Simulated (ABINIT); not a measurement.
An input for ABINIT 10.8.3 (AlPO4 (I-4)):

```
acell 3*1.0 Angstrom
rprim 
  -2.510356154100 2.510356154100 3.689080783300
  2.510356154100 -2.510356154100 3.689080783300
  2.510356154100 2.510356154100 -3.689080783300
ntypat 3
znucl 13 15 8
natom 6
typat 1 2 3 3 3 3
xred 
  0.000000000000 0.000000000000 0.000000000000
  0.750000000000 0.250000000000 0.500000000000
  0.961978630000 0.598111740000 0.824924340000
  0.862945710000 0.038021370000 0.636133110000
  0.773187400000 0.137054290000 0.175075660000
  0.401888260000 0.226812600000 0.363866890000
pp_dirpath "pseudos"
pseudos "Al.upf, P.upf, O.upf"
ecut 36
ngkpt 4 4 4
nshiftk 1
shiftk 0 0 0
kptopt 1
chksymbreak 0
istwfk *1
occopt 1
irdwfk 1
optdriver 3
nband 81
ecuteps 2.52
inclvkb 2
awtr 1
symchi 1
indata_prefix "in"
outdata_prefix "out"
tmpdata_prefix "tmp"
```

```sh
OMP_NUM_THREADS=1 mpirun -n 8 abinit run.abi > log
```

Estimate wall time and host memory on 8 MPI ranks of Arm Neoverse V2, shared host.

It took 2.1 min; on shared hardware allow 64 s to 4.3 min. Peak host memory was 4.8 GiB.

[Paths, hosts, dates, memory and timing lines, banners, echoed tables and standing remarks are left out of the program output.]

[Logs are printed without paths, hosts, clocks, repeated set-up lines and the standing remarks that a program may print on its own settings, such as how far it seeks lower states.]

[Runs of the session that timed out or met a known fault of the program may be left out.]

[Hosts, paths, dates, database ids (printed as entryN), source tags and the programs' standing remarks are cut or masked in the printed files.]

[G0W0 gaps are taken among the corrected bands and points alone; a level outside them can change the order at an edge.]

[Where the unnamed code stands beside ABINIT at settings called matched, ABINIT's density can come from a denser mesh and the files from another edition; pairs whose starting gaps differed by over 0.03 eV were left out, so agreement reads better than it is.]
